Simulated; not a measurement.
Rows from a G0W0 calculation on ZnSnN2 (Pna2_1) (G0W0 on PBE, plane waves, PAW; PAW set soft_1; 2×2×4 mesh, 505 empty bands, screening to 102 eV, PAW set soft_1 files), in eV. Spin-orbit coupling is left out.

```
row  k  band   start       Σx  Σc at the solution      Vxc
  A  Γ    v1   9.822  -25.762               3.707  -21.813
  B  Γ    v2   9.783  -25.861               3.756  -21.853
  C  Γ    c3  13.502  -11.463              -4.576  -16.644
  D  Γ    c1  10.018  -11.863              -3.156  -15.324
  E  Γ    c2  12.615  -10.690              -4.405  -15.585
  F  Γ    v3   9.740  -24.865               3.263  -21.409
```

**Question.** Give the quasiparticle energies and the shift of each level.

The quasiparticle equation reads E = start + Σx + Σc(E) − Vxc.

```
row  E (eV)  shift (eV)
  A   9.579      −0.242
  B   9.531      −0.251
  C  14.107      +0.606
  D  10.322      +0.304
  E  13.105      +0.489
  F   9.546      −0.193
```

The gap over the computed points goes from 0.20 eV to 0.74 eV.

Limits: not at the basis limit; screening runs away on this mesh; d shell near the gap, gap tends to lie low; no spin-orbit coupling; coarse k mesh.

The run (G0W0, PBE, ZnSnN2, 16 atoms, k-mesh 2×2×4, cutoff 420 eV, 505 empty bands, screening cutoff 102 eV, contour deformation) took 33 s on 1 × NVIDIA H100 80GB HBM3 (shared by up to 6 runs) with 2 threads of AMD EPYC 7R13 (Zen 3), shared host.

[Paths, hosts, dates, memory and timing lines, banners, echoed tables and standing remarks are left out of the program output.]

[Logs are printed without paths, hosts, clocks, repeated set-up lines and the standing remarks that a program may print on its own settings, such as how far it seeks lower states.]

[Runs of the session that timed out or met a known fault of the program may be left out.]

[Cells called generated may have been cut or substituted from an entry of the Crystallography Open Database or the Materials Project.]

[Hosts, paths, dates, database ids (printed as entryN), source tags and the programs' standing remarks are cut or masked in the printed files.]
